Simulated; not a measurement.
## Straining CsPbBr3 (Pm-3m): density functionals against G0W0

Does the cheap functional get the change of gap under strain right for CsPbBr3 (Pm-3m)?

Main program and level: unnamed code; a semilocal functional, HSE06 and G0W0, plane waves, PAW.

## (1) The structure

It takes space group Pm-3m (No. 221, cubic). The conventional cell has a = 5.870 Å, b = 5.870 Å, c = 5.870 Å, α = 90.00°, β = 90.00°, γ = 90.00°. Nearest to Cs lie 12 Br at 4.15 Å. Nearest to Pb lie 6 Br at 2.94 Å. Nearest to Br lie 2 Pb at 2.94 Å and 4 Cs at 4.15 Å. Farther neighbours and most contacts between anions are not listed.

The start is a cell from the Crystallography Open Database. Spin-orbit coupling is left out unless a step names it.

## (2) Unstrained: relaxing the ions

A relaxation at this level of theory: leftover forces would pass straight into the levels.

This step: DFT, PBE, plane waves, PAW; PAW set soft_1.

Contents of input.yaml:

```yaml
crystal:
  lattice:
    - [5.87, 0.0, 0.0]
    - [0.0, 5.87, 0.0]
    - [0.0, 0.0, 5.87]
  atoms:
    - { symbol: Cs, position: [0.0, 0.0, 0.0] }
    - { symbol: Pb, position: [0.5, 0.5, 0.5] }
    - { symbol: Br, position: [0.0, 0.5, 0.5] }
    - { symbol: Br, position: [0.5, 0.0, 0.5] }
    - { symbol: Br, position: [0.5, 0.5, 0.0] }
kpoints:
  mp_grid: { grid: [4, 4, 4] }
hamiltonian:
  xc: pbe
  pseudopotentials: { kind: paw, paw: { folder: soft_1 } }
scf:
  occupations: { method: fermi_dirac, width: 0.02 }
relax:
  f_tol: 0.01
```

Run with:

```sh
$ dft run input.yaml --threads 2 --pin off --max-ram 73728MiB --backend cuda --events-out ev --progress --plain --runs-dir out --devices 1 --max-vram 13GiB
```

Numbers of over 12 decimals in the logs are rounded to 6 here.

The log of the run:

```text
GPUs: using 1 of 1 available (devices: 1).
Engine: dft, x86_64-unknown-linux-gnu
Pseudopotentials: kind: paw
Pseudopotential: Cs, paw, valence charge 9, recommended cutoff 420 eV (normal), soft_1/Cs.paw
Pseudopotential: Pb, paw, valence charge 14, recommended cutoff 420 eV (normal), soft_1/Pb.paw
Pseudopotential: Br, paw, valence charge 7, recommended cutoff 420 eV (normal), soft_1/Br.paw
Functional definition: PBE
  parameter kappa = 0.804
  parameter beta = 0.066725
  exchange = pbe_x(kappa = kappa, mu = beta*pi^2/3)
  correlation = pbe_c(beta = beta)
device memory: the entry about to start is reckoned to put 1.2 GiB on a device that reports 43.8 GiB free (of which the cap on the GPU budget leaves the run 13.0 GiB)
GPU FFT provider: cuFFT
GPU libraries: cuBLAS 13.8.2, cuFFT 12.4.0, cuSOLVER 12.3.4
Crystal: 5 atoms, lattice volume = 202.262 Å³
Basis set: ecut = 420 eV, 3911 PW (Γ), exchange–correlation on 80×80×80 points (8 copies of the dense FFT grid, shifted against one another)
Bands: 27, of which v1, the nominal top of the filled ones, is band 22 counted from 1 (21 counted from 0)
Symmetry: 48 space group operations
Space group: Pm-3m (ITA 221), of the structure as read, at distance tolerance 5.9e-5 Å
k-points: 10 of 64
Non-local potential: Cs, projectors of the file, l = 0: 3, l = 1: 2, l = 2: 2, l = 3: 2
Non-local potential: Pb, projectors of the file, l = 0: 2, l = 1: 2, l = 2: 2, l = 3: 1
Non-local potential: Br, projectors of the file, l = 0: 2, l = 1: 2, l = 2: 2
PAW form: soft (Blöchl's): semilocal exchange-correlation on the pseudo side does not see the compensation charge
PAW one-centre angular grid: Cs, 194 points (default); XC on 64 Gauss nodes
PAW one-centre angular grid: Pb, 590 points (default); XC on 64 Gauss nodes
PAW one-centre angular grid: Br, 110 points (default); XC on 64 Gauss nodes
Initial density: superposition of atomic densities (chi_scale 0.1, normalization cell, long waves kept (reshape's long-wave potential 0.00 eV rms))
Initial wavefunctions: pseudopotential atomic-orbital guess
GPU buffer pool allocated for 64000 grid points (all kernels)
GPU transforms: local potential and band sums: pruned to the plane-wave sphere, on 40×40×40
Functional: x = pbe(κ = 0.804, μ = 0.219515), c = pbe(β = 0.066725)
SCF iter   1: F=—  HF=-25936.773610 eV  |F-HF|=—  |Δ(HF+E_count)|=         —  Δρ=1.93e-2  dr2=1.95e0  ethr=3.10e-3  ⟨swp⟩=7.1  Hψ=1322  notcnv=0
preconditioner: auto → Resta (q_TF=auto, 2.116 Å⁻¹)  ε∞=2.9  [insulator: Δε(μ)=1.421 eV  Ē_g=12.309 eV  σ=0.020 eV  W_gap=1.00  n_scr=26 (ndim 8)  ℏωp=16.9 eV  f_vac=0.010  D(μ)=0.00/eV (n_scr^D=0)  ε∞_Penn≈2.9]
SCF iter   2: F=—  HF=-25936.110355 eV  |F-HF|=—  |Δ(HF+E_count)|=   6.63e-1  Δρ=1.00e-2  dr2=6.79e-1  ethr=3.10e-3  ⟨swp⟩=3.0  Hψ=445  notcnv=0  defer=10
SCF iter   3: F=—  HF=-25935.787759 eV  |F-HF|=—  |Δ(HF+E_count)|=   3.23e-1  Δρ=2.44e-3  dr2=1.79e-2  ethr=1.54e-3  ⟨swp⟩=3.8  Hψ=926  notcnv=0  defer=10
SCF iter   4: F=—  HF=-25935.786891 eV  |F-HF|=—  |Δ(HF+E_count)|=   8.68e-4  Δρ=8.26e-4  dr2=1.89e-3  ethr=4.08e-5  ⟨swp⟩=3.2  Hψ=633  notcnv=0  defer=10
SCF iter   5: F=—  HF=-25935.787053 eV  |F-HF|=—  |Δ(HF+E_count)|=   1.62e-4  Δρ=1.71e-4  dr2=6.00e-5  ethr=4.30e-6  ⟨swp⟩=2.3  Hψ=514  notcnv=0  defer=10
SCF iter   6: F=—  HF=-25935.787004 eV  |F-HF|=—  |Δ(HF+E_count)|=   4.91e-5  Δρ=2.94e-5  dr2=2.13e-6  ethr=1.36e-7  ⟨swp⟩=2.0  Hψ=488  notcnv=0  defer=10
SCF iter   7: F=—  HF=-25935.787008 eV  |F-HF|=—  |Δ(HF+E_count)|=   3.53e-6  Δρ=6.32e-6  dr2=1.27e-7  ethr=4.83e-9  ⟨swp⟩=2.0  Hψ=480  notcnv=0  defer=10
SCF iter   8: F=-25935.787008 eV  HF=-25935.787008 eV  |F-HF|=1.24e-8  |Δ(HF+E_count)|=   1.18e-7  Δρ=1.92e-6  dr2=8.76e-9  ethr=2.27e-10  ⟨swp⟩=4.3  Hψ=949  notcnv=0
SCF 1 converged in 8 iterations: F = -25935.787008 eV  dr2 = 8.76e-9
[...]
relax step   1: F+E_penalty+E_count = -25935.78700764 eV  Δ(F+E_penalty+E_count) = +0.000e0 eV  max|allowed force component| = 6.867e-25 eV/Å  Δτ_max = 0.0000 Å  (8 SCF iters, accepted)
SCF converged after 8 iterations
Free energy (F): -25935.787008 eV
Harris-Foulkes:  -25935.787008 eV  (|F-HF|=1.24e-8)
Internal energy: -25935.787008 eV  (E = F + TS)
E sigma→0 (E₀):  -25935.787008 eV
Fermi energy:    4.641527 eV
--- Per-component energies (eV) ---
  E_band       = -238.044272
  E_kinetic    = 831.554967
  E_local      = -2554.212617  (includes V_loc(G=0)·N_el)
  E_nonlocal   = 482.324887
  E_hartree    = 946.710061
  E_xc         = -978.319377
  E_vxc        = -604.621002  (∫ρ·V_xc dr)
  E_paw        = -22391.099242  (= ΣΔE_a)
  E_vpaw       = -286.511021  (= ΣTr[D̂ρ^β])
  E_aug_tail   = -0.000013  (compensation charges beyond the density's cutoff)
  E_ewald      = -2272.745672
  E_smearing   = -0.000000  (= −TS)
  E_closure    = -0.000000  (closes the sum)
  Σ components = -25935.787008   (vs F -25935.787008, Δ=0.00e0)
--- Forces (eV/Å), atoms counted from 1 ---
  atom   1  Cs    -0.00000000    -0.00000000    -0.00000000
  atom   2  Pb    -0.00000000     0.00000000     0.00000000
  atom   3  Br    -0.00000000     0.00000000     0.00000000
  atom   4  Br    -0.00000000     0.00000000     0.00000000
  atom   5  Br    -0.00000000     0.00000000     0.00000000
  max |Σ_I F_I| component: 2.25e-24 eV/Å
--- Relaxed structure (1 steps of the walk, 1 accepted, 0 SCFs on fresh bases) ---
  F+E_penalty+E_count = -25935.78700764 eV   max|allowed force component| = 6.867e-25 eV/Å
  atoms:
    - { symbol: Cs, position: [0.0, 0.0, 0.0] }
    - { symbol: Pb, position: [0.5, 0.5, 0.5] }
    - { symbol: Br, position: [0.0, 0.5, 0.5] }
    - { symbol: Br, position: [0.5, 0.0, 0.5] }
    - { symbol: Br, position: [0.5, 0.5, 0.0] }
```

The job ended after 2.3 s (1 × NVIDIA H100 80GB HBM3 (shared by 6 runs) with 2 threads of AMD EPYC 7R13 (Zen 3), shared host; peak memory 0.96 GiB).

The forces vanish from the start, and no atom moves.

## (3) Unstrained: PBE

Edit input.yaml of step 2 so:

```diff
@@ -13,2 +13,5 @@
   mp_grid: { grid: [4, 4, 4] }
+  band_path:
+    path: [[0.0, 0.0, 0.0], [0.0, 0.5, 0.0], [0.5, 0.5, 0.0], [0.5, 0.5, 0.5]]
+    npoints: 1
 hamiltonian:
@@ -18,3 +21,6 @@
   occupations: { method: fermi_dirac, width: 0.02 }
-relax:
-  f_tol: 0.01
+  n_extra_bands: 5
+output:
+  eigenvalues: true
+  forces: true
+  stress: true
```

The log of the run:

```text
[...]
GPUs: using 1 of 1 available (devices: 1).
[...]
GPU FFT provider: cuFFT
GPU libraries: cuBLAS 13.8.2, cuFFT 12.4.0, cuSOLVER 12.3.4
Crystal: 5 atoms, lattice volume = 202.262 Å³
Basis set: ecut = 420 eV, 3911 PW (Γ), exchange–correlation on 80×80×80 points (8 copies of the dense FFT grid, shifted against one another)
Bands: 27, of which v1, the nominal top of the filled ones, is band 22 counted from 1 (21 counted from 0)
Symmetry: 48 space group operations
[...]
k-points: 10 of 64
[...]
GPU buffer pool allocated for 64000 grid points (all kernels)
[...]
SCF iter   1: F=—  HF=-25936.773610 eV  |F-HF|=—  |Δ(HF+E_count)|=         —  Δρ=1.93e-2  dr2=1.95e0  ethr=3.10e-3  ⟨swp⟩=7.1  Hψ=1322  notcnv=0
[...]
SCF iter   8: F=-25935.787008 eV  HF=-25935.787008 eV  |F-HF|=1.24e-8  |Δ(HF+E_count)|=   1.18e-7  Δρ=1.92e-6  dr2=8.76e-9  ethr=2.27e-10  ⟨swp⟩=12.6  Hψ=1583  notcnv=0
SCF 1 converged in 8 iterations: F = -25935.787008 eV  dr2 = 8.76e-9
[...]
NSCF: frozen V_eff on 4 k-points
SCF converged after 8 iterations
Free energy (F): -25935.787008 eV
[...]
Internal energy: -25935.787008 eV  (E = F + TS)
E sigma→0 (E₀):  -25935.787008 eV
Fermi energy:    4.641527 eV
[...]
--- Stress (GPa, compression-positive) ---
        1.558537       0.000000       0.000000
       -0.000000       1.558537       0.000000
        0.000000       0.000000       1.558537
  P = ⅓ Tr σ = 1.5585 GPa (15.585 kbar)
--- Band table (eV; the first three rows and the last of 10) ---
  k-point 0: bands = [... 18 lower, 1.7050, 1.8245, 1.8245, 1.8245, 6.8791, 7.9669, 7.9669, 8.7218, ... 1 higher]
  k-point 1: bands = [... 18 lower, 1.6387, 1.7647, 1.7647, 1.8530, 7.4478, 8.1840, 8.3649, 8.4111, ... 1 higher]
  k-point 2: bands = [... 18 lower, 1.5756, 1.7159, 1.7159, 2.4428, 6.4601, 8.3224, 8.9371, 8.9880, ... 1 higher]
  k-point 9: bands = [... 18 lower, 2.1938, 2.1938, 2.1938, 3.8865, 5.4185, 5.4185, 5.4185, 8.3718, ... 1 higher]
```

Wall time 3.9 s (1 × NVIDIA H100 80GB HBM3 (shared by 6 runs) with 2 threads); peak memory 0.96 GiB; 3 s of CPU time.

Numbers from this step:

| Property | Result |
| --- | --- |
| pressure | 1.559 GPa |
| gap | 1.532 eV |
| valence top at | R |
| conduction bottom at | R |
| least direct gap | 1.532 eV |

The gap is direct, at (0.500, 0.500, 0.500).

## (4) Unstrained: G0W0

G0W0 replaces the xc potential by the self-energy, built once from these orbitals. Only a window of levels is corrected, while the sums run over the empty bands that the input names. This step takes PAW set soft_1 files.

This step: G0W0 on PBE, plane waves, PAW; PAW set soft_1.

input.yaml, the sections that differ from step 3:

```yaml
kpoints:
  mp_grid: { grid: [4, 4, 4] }
scf:
  occupations: { method: fixed }
gw:
  n_empty_bands: 760
  ecut_chi: 140
  qp_bands: [v2, c2]
  qp_kpoints: band_edges
  screening: { model: contour_deformation }
# crystal, hamiltonian: as in step 3
# output: removed
```

The log of the run:

```text
GPUs: using 1 of 1 available (devices: 1).
[...]
GPU FFT provider: cuFFT
GPU libraries: cuBLAS 13.8.2, cuFFT 12.4.0, cuSOLVER 12.3.4
Crystal: 5 atoms, lattice volume = 202.262 Å³
Basis set: ecut = 420 eV, 3911 PW (Γ)
Bands: 27, of which v1, the nominal top of the filled ones, is band 22 counted from 1 (21 counted from 0)
Symmetry: 48 space group operations
[...]
k-points: 10 of 64
[...]
GPU buffer pool allocated for 64000 grid points (all kernels)
[...]
SCF iter   1: F=—  HF=-25936.774686 eV  |F-HF|=—  |Δ(HF+E_count)|=         —  Δρ=1.93e-2  dr2=1.96e0  ethr=3.10e-3  ⟨swp⟩=4.9  Hψ=1134  notcnv=0  defer=15
[...]
SCF iter   8: F=-25935.787092 eV  HF=-25935.787092 eV  |F-HF|=1.23e-8  |Δ(HF+E_count)|=   1.17e-7  Δρ=2.28e-6  dr2=1.30e-8  ethr=2.27e-10  ⟨swp⟩=11.5  Hψ=1234  notcnv=0
SCF 1 converged in 8 iterations: F = -25935.787092 eV  dr2 = 1.30e-8
[...]
NSCF: frozen V_eff on 10 k-points, pencils in batches of 32, up to order 108
[...]
G₀W₀ screening: q 1/10
[... further progress lines ...]
SCF converged after 8 iterations
Free energy (F): -25935.787092 eV
[...]
Internal energy: -25935.787092 eV  (E = F + TS)
E sigma→0 (E₀):  -25935.787092 eV
Fermi energy:    3.886537 eV
[...]
--- Band table (eV; the first three rows and the last of 10) ---
  k-point 0: bands = [... 18 lower, 1.7050, 1.8245, 1.8245, 1.8245, 6.8793, 7.9672, 7.9672, 8.7218, ... 1 higher]
  k-point 1: bands = [... 18 lower, 1.6387, 1.7647, 1.7647, 1.8530, 7.4480, 8.1841, 8.3651, 8.4114, ... 1 higher]
  k-point 2: bands = [... 18 lower, 1.5756, 1.7159, 1.7159, 2.4428, 6.4601, 8.3226, 8.9374, 8.9883, ... 1 higher]
  k-point 9: bands = [... 18 lower, 2.1938, 2.1938, 2.1938, 3.8865, 5.4185, 5.4185, 5.4185, 8.3717, ... 1 higher]
--- G₀W₀: contour deformation, 7 samples at zero and on the imaginary axis and 2 off it, 64 q-points, 760 empty bands' worth ---
  eigenvalues of the whole cell's RPA ε∞ on this k-mesh (on a slab, of 1 + 4πα/V) = 5.6958, 5.6958, 5.6958; static W/v taken at q = 0 is 0.175568
  bands read: the sum over 782 bands ends inside a degenerate multiplet in 2 slots, whose members it reads at an even weight; the widest, k=9: bands 782 to 784 (counted from 1) at 1/3 each
  gw.qp_kpoints: band_edges: 3 of 10 stored k-points solved, in 1 pass; an edge of the gap read off the rows below is read off those points alone
    valence top: of the k-points left out ik 5 came nearest to being solved in a further pass, in band 22 (counted from 1, as in the quasiparticle table): it holds the edge there only if its correction is more favourable than any solved in that band by at least 0.708 eV; those differ by 0.421 eV
    conduction bottom: of the k-points left out ik 7 came nearest to being solved in a further pass, in band 23 (counted from 1, as in the quasiparticle table): it holds the edge there only if its correction is more favourable than any solved in that band by at least 0.468 eV; those differ by 0.088 eV
    ik  band        ε_KS         Σx   Σc(E_QP)       V_xc       Z   E_QP_lin       E_QP  E_QP is
     0    21      1.8245   -19.2642     2.6287   -15.4344  0.7375     0.5661     0.6235  root
     0    22      1.8245   -19.2642     2.6287   -15.4344  0.7375     0.5661     0.6235  root
     0    23      6.8793    -3.7386    -3.2942    -7.2304  0.8195     7.0777     7.0769  root
     0    24      7.9672    -3.4010    -3.3054    -7.0383  0.8179     8.3014     8.2991  root
     8    21      2.1878   -19.5517     2.5801   -15.7526  0.7419     0.9110     0.9689  root
     8    22      3.3205   -18.9798     0.9370   -17.2148  0.7673     2.4755     2.4926  root
     8    23      5.7008    -8.6212    -3.3274   -12.2346  0.7871     5.9884     5.9868  root
     8    24      5.7008    -8.6212    -3.3274   -12.2346  0.7871     5.9884     5.9868  root
     9    21      2.1938   -19.5708     2.5785   -15.7737  0.7421     0.9173     0.9752  root
     9    22      3.8865   -19.1972     0.6564   -17.7611  0.7724     3.0932     3.1069  root
     9    23      5.4185    -8.1334    -3.2953   -11.6993  0.7910     5.6905     5.6891  root
     9    24      5.4185    -8.1334    -3.2953   -11.6993  0.7910     5.6905     5.6891  root
```

It took 23 s on 1 × NVIDIA H100 80GB HBM3 (shared by 6 runs) with 2 threads; peak memory 2.7 GiB; 32 s of CPU time.

This step gave:

```yaml
bands_summed: 782
rpa_eps_infinity_on_this_mesh_eigenvalues: 5.696, 5.696, 5.696
plane_waves_in_the_screening_matrix: 751
q_points_in_the_mesh: 64
g0w0_gap_on_the_mesh: 2.582 eV
k_of_the_valence_top: -0.5, -0.5, -0.5
k_of_the_conduction_bottom: -0.5, -0.5, -0.5
starting_gap_on_the_mesh: 1.532 eV
z_at_the_valence_top: 0.7724
z_at_the_conduction_bottom: 0.7910
least_direct_g0w0_gap_on_the_computed_points: 2.582 eV
```

The gap on the mesh goes from 1.53 eV to 2.58 eV, a correction of +1.05 eV. Between the two edge states, bare exchange in place of the xc potential would open the gap by 5.00 eV, and correlation takes back 3.95 eV.

## (5) Unstrained: HSE06

The screened hybrid is the usual rung above semilocal functionals: a quarter of exact exchange, cut off beyond a few ångström.

This step: DFT, HSE06, plane waves, PAW; PAW set soft_1.

Contents of input.yaml:

```yaml
crystal:
  lattice:
    - [5.87, 0.0, 0.0]
    - [0.0, 5.87, 0.0]
    - [0.0, 0.0, 5.87]
  atoms:
    - { symbol: Cs, position: [0.0, 0.0, 0.0] }
    - { symbol: Pb, position: [0.5, 0.5, 0.5] }
    - { symbol: Br, position: [0.0, 0.5, 0.5] }
    - { symbol: Br, position: [0.5, 0.0, 0.5] }
    - { symbol: Br, position: [0.5, 0.5, 0.0] }
kpoints:
  mp_grid: { grid: [2, 2, 2] }
  band_path:
    path: [[0.0, 0.0, 0.0], [0.0, 0.5, 0.0], [0.5, 0.5, 0.0], [0.5, 0.5, 0.5]]
    npoints: 1
hamiltonian:
  xc: hse06
  pseudopotentials: { kind: paw, paw: { folder: soft_1 } }
scf:
  occupations: { method: fixed }
  n_extra_bands: 5
output:
  eigenvalues: true
```

The log of the run:

```text
[...]
exact exchange: scf.exx.singularity resolves to wigner_seitz, which cuts the screened interaction at the faces of the exchange supercell's Wigner-Seitz cell, so that each pair interacts once, at the shortest of its separations (the periodic images that this leaves out come, for a point-like exchange hole, to about 0.001 eV on a filled level). The cut falls within the interaction's reach, and what an exchange supercel [...]
GPUs: using 1 of 1 available (devices: 1).
[...]
davidson cushion auto → on  (no smearing: the cushion is to keep the highest requested band from converging to the state above it; pin scf.eigensolver.cushion to override)
[...]
GPU FFT provider: cuFFT
GPU libraries: cuBLAS 13.8.2, cuFFT 12.4.0, cuSOLVER 12.3.4
Crystal: 5 atoms, lattice volume = 202.262 Å³
Basis set: ecut = 420 eV, 3911 PW (Γ)
Bands: 27, of which v1, the nominal top of the filled ones, is band 22 counted from 1 (21 counted from 0)
Symmetry: 48 space group operations
[...]
SCF 3 converged in 3 iterations: F = -25949.412910 eV  dr2 = 6.08e-8
hybrid outer 2: dexx = +4.538e-7 eV, tail = 1.35e-7 eV, Δε = 3.00e-3 eV (about 2.10e-4 eV left of the loop's levels)
[...]
hybrid SCF converged: 2 outer / 8 inner (+5 warm-up), last move |dexx| = 4.54e-7 eV, tail = 1.35e-7 eV
Stability not checked: this state was not tested for a lower state beside it, because the functional holds exact exchange (a hybrid, or Hartree-Fock), whose exchange loop this test does not read (fock_operator; see scf.lower_state_search)
Free energy (F): -25949.412910 eV
Frozen-core exchange: fock
[...]
Internal energy: -25949.412910 eV  (E = F + TS)
E sigma→0 (E₀):  -25949.412910 eV
Fermi energy:    3.414518 eV
[...]
--- Band table (eV) ---
  k-point 0: bands = [... 18 lower, 0.8895, 1.0366, 1.0366, 1.0366, 7.1899, 8.2890, 8.2890, 9.0663, ... 1 higher]
  k-point 1: bands = [... 18 lower, 0.7642, 0.9161, 0.9161, 1.7873, 6.7103, 8.6878, 9.2641, 9.3719, ... 1 higher]
  k-point 2: bands = [... 18 lower, 0.6572, 0.8002, 1.4130, 2.6229, 6.1919, 6.1919, 9.1344, 9.4704, ... 1 higher]
  k-point 3: bands = [... 18 lower, 1.4244, 1.4244, 1.4244, 3.4145, 5.6165, 5.6165, 5.6165, 8.7108, ... 1 higher]
```

It took 11 s on 1 × NVIDIA H100 80GB HBM3 (shared by 6 runs) with 2 threads; peak memory 1.1 GiB; 12 s of CPU time.

This step gave:

```
gap                     : 2.202 eV
valence top at          : R
conduction bottom at    : R
least direct gap        : 2.202 eV
exact-exchange fraction : 0.25
```

The gap stands +0.67 eV against PBE.

## (6) Hydrostatic -3.0 %: relaxing the ions

This step: DFT, PBE, plane waves, PAW; PAW set soft_1.

The cell differs from the one that the last finished run ended in (a 5.870 → 5.694 Å, b 5.870 → 5.694 Å, c 5.870 → 5.694 Å).

Contents of input.yaml:

```yaml
crystal:
  lattice:
    - [5.6939, 0.0, 0.0]
    - [0.0, 5.6939, 0.0]
    - [0.0, 0.0, 5.6939]
  atoms:
    - { symbol: Cs, position: [0.0, 0.0, 0.0] }
    - { symbol: Pb, position: [0.5, 0.5, 0.5] }
    - { symbol: Br, position: [0.0, 0.5, 0.5] }
    - { symbol: Br, position: [0.5, 0.0, 0.5] }
    - { symbol: Br, position: [0.5, 0.5, 0.0] }
kpoints:
  mp_grid: { grid: [4, 4, 4] }
hamiltonian:
  xc: pbe
  pseudopotentials: { kind: paw, paw: { folder: soft_1 } }
scf:
  occupations: { method: fermi_dirac, width: 0.02 }
relax:
  f_tol: 0.01
```

The log of the run:

```text
GPUs: using 1 of 1 available (devices: 1).
[...]
GPU FFT provider: cuFFT
GPU libraries: cuBLAS 13.8.2, cuFFT 12.4.0, cuSOLVER 12.3.4
Crystal: 5 atoms, lattice volume = 184.599 Å³
Basis set: ecut = 420 eV, 3695 PW (Γ), exchange–correlation on 80×80×80 points (8 copies of the dense FFT grid, shifted against one another)
Bands: 27, of which v1, the nominal top of the filled ones, is band 22 counted from 1 (21 counted from 0)
[...]
Internal energy: -25935.469630 eV  (E = F + TS)
E sigma→0 (E₀):  -25935.469630 eV
Fermi energy:    5.836587 eV
[...]
--- Relaxed structure (1 steps of the walk, 1 accepted, 0 SCFs on fresh bases) ---
  F+E_penalty+E_count = -25935.46963037 eV   max|allowed force component| = 6.841e-25 eV/Å
  atoms:
    - { symbol: Cs, position: [0.0, 0.0, 0.0] }
    - { symbol: Pb, position: [0.5, 0.5, 0.5] }
    - { symbol: Br, position: [0.0, 0.5, 0.5] }
    - { symbol: Br, position: [0.5, 0.0, 0.5] }
    - { symbol: Br, position: [0.5, 0.5, 0.0] }
[key lines of the parts left out:]
SCF converged after 8 iterations
Free energy (F): -25935.469630 eV
```

The job ended after 3 s (1 × NVIDIA H100 80GB HBM3 (shared by 6 runs) with 2 threads; peak memory 0.96 GiB; 2.4 s of CPU time).

The forces vanish from the start, and no atom moves.

(Part 1 of 4 ends here.)

[Paths, hosts, dates, memory and timing lines, banners, echoed tables and standing remarks are left out of the program output.]

[Logs are printed without paths, hosts, clocks, repeated set-up lines and the standing remarks that a program may print on its own settings, such as how far it seeks lower states.]

[Runs of the session that timed out or met a known fault of the program may be left out.]

[Cells called generated may have been cut or substituted from an entry of the Crystallography Open Database or the Materials Project.]

[Hosts, paths, dates, database ids (printed as entryN), source tags and the programs' standing remarks are cut or masked in the printed files.]
